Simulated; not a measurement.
# Calculated records

Some values are withheld and marked by numbers in brackets.

```xyz
8
Lattice="6.085 0.000 0.000 0.000 4.303 0.000 0.000 0.000 28.059" Properties=species:S:1:pos:R:3 subject="The (110) face of fcc Sr (8-atom slab): surface electronic structure" method="DFT, PBEsol, plane-wave PAW, default files, scalar-relativistic (and 1 further level or step)" program="unnamed code" settings_of_one_run="cutoff 420 eV, 6×10×1 k-mesh, Fermi-Dirac occupations, smearing width 0.05 eV, photon energies (21.2, 100, 1253.6, 1486.7, 9251.7) eV, gaussian fwhm 0.15 eV, lorentzian fwhm at zero 0.1 eV, lorentzian slope 0.05 eV per eV, sample temperature 77 K, light linear, analyser angle 54.7 deg from the beam (unpolarised) or the polarisation (linear), emission gaussian fwhm 0.3 eV, emission angle 75 deg from the normal, DOS method Gaussian, spectral half width 0.05 eV, supercell matrix ([1, 0, 0], [0, 1, 0], [0, 0, 1]), primitive lattice ([6.0847, 0.0, 0.0], [0.0, 4.302533, 0.0], [0.0, 0.0, 28.058864]) Å, paw" cost="3 runs, 1.7 min in all on 4 threads of Intel Xeon Platinum 8488C (Sapphire Rapids), shared host (the runs of this entry)" notes="The program’s warnings: gradients without spin orbit and xc potential rough in thin density. At 1486.7 eV the valence spectrum has its highest listed peaks within 13 eV at 0.1 eV (Sr 4d*) and 0.8 eV (Sr 5s), and the deeper Sr 4p line at 18.6 eV is higher still (without the spin–orbit splitting that a measurement shows)." work_function="[1]" states_held_at_the_top="0.50 eV at Y (48 % on each face); 0.95 eV at Γ (44 % on each face); 1.00 eV at Γ (46 % on each face); 1.24 eV at X (47 % on each face)"
Sr    6.085    0.000   21.237
Sr    3.042    2.151   19.214
Sr    6.085    0.000   17.162
Sr    3.042    2.151   15.105
Sr    6.085    0.000   12.954
Sr    3.042    2.151   10.897
Sr    6.085    0.000    8.845
Sr    3.042    2.151    6.822
```

Q: Give the missing entries.

[1] work function (Sr): 2.60 eV. The Fermi level of the (110) face of fcc Sr (8-atom slab) lies 2.60 eV below the vacuum.

[Logs are printed without paths, hosts, clocks, repeated set-up lines and the standing remarks that a program may print on its own settings, such as how far it seeks lower states.]

[Hosts, paths, dates, database ids (printed as entryN), source tags and the programs' standing remarks are cut or masked in the printed files.]

[Maps of the electrostatic potential energy from the program leave out the sawtooth potential of an applied field or a dipole correction, so their vacuum need not be flat; work functions include it.]
